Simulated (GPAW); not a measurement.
Planning a run of GPAW 26.7.0 on GaS (R-3m). The input:

```python
import json
import numpy as np
from gpaw.mpi import world
from gpaw.response.g0w0 import G0W0

gw = G0W0('full.gpw',
    filename='gw',
    kpts=[0, 31],
    bands=(7, 11),
    ecut=39,
    nbands=49,
    integrate_gamma='WS',
    ppa=True)
gw.calculate()
res = {mode: {k: v for k, v in r.items() if k != 'sigma_eskwn'}
       for mode, r in gw.all_results.items()}

if world.rank == 0:
    with open('result.json', 'w') as f:
        json.dump(res, f, default=lambda x: x.tolist())
```

```sh
mpirun -n 4 gpaw python run.py
```

The stored states that it reads are on a 6×6×6 mesh. It takes space group R-3m (No. 166, trigonal). Conventional cell: a = 3.604 Å, b = 3.604 Å, c = 23.968 Å, α = 90.00°, β = 90.00°, γ = 120.00°. Ga has 3 S at 2.34 Å and 1 Ga at 2.44 Å nearest. Nearest to S lie 3 Ga at 2.34 Å. Farther neighbours and most contacts between anions are not listed.

Q: How long will it take on 4 MPI ranks of Arm Neoverse V1, shared host, and how much memory?

It took 11 min; on shared hardware allow 5.4 min to 22 min. Peak host memory was 3.6 GiB.

The screening grows as filled bands × empty bands × pairs of k points, times the square of the screening basis for the matrix.

[Paths, hosts, dates, memory and timing lines, banners, echoed tables and standing remarks are left out of the program output.]

[Logs are printed without paths, hosts, clocks, repeated set-up lines and the standing remarks that a program may print on its own settings, such as how far it seeks lower states.]

[Runs of the session that timed out or met a known fault of the program may be left out.]

[Hosts, paths, dates, database ids (printed as entryN), source tags and the programs' standing remarks are cut or masked in the printed files.]
